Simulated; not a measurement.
SnSeS sheet (P3m1):

```xyz
3
Lattice="3.7846 0.0000 0.0000 -1.8923 3.2776 0.0000 0.0000 0.0000 29.3539" Properties=species:S:1:pos:R:3 pbc="T T T"
Sn    0.0000    0.0000    9.3667
Se    1.8923    1.0925   10.9817
S     0.0000    2.1850    7.9085
```

Problem. How large are the leading components of χ(2) far below the gap, by density functional theory with PBE, without spin-orbit coupling?

Solution. By program:

| component | unnamed code, PBE, with local fields (nm·pm/V) |
| --- | --- |
| xxy | 44.7 |
| yyy | 44.7 |

Sizes are given without sign. The space group P3m1 has no centre of inversion. A semilocal gap that is too small makes χ(2) too large.

Note: cells built here by substitution need not match a known phase.

Wall times of the underlying runs (PBE, SnSeS, 3 atoms, cutoff 420 eV), all on 4 threads of AMD EPYC 9R45 (Zen 5), shared host:

| run | k-mesh | wall time |
| --- | --- | --- |
| cell relaxation | 9×9×1 | 6.7 s |
| SCF and bands | 8×8×1 | 2.5 s |
| dielectric response | 8×8×1 | 4.5 min |

[Logs are printed without paths, hosts, clocks, repeated set-up lines and the standing remarks that a program may print on its own settings, such as how far it seeks lower states.]
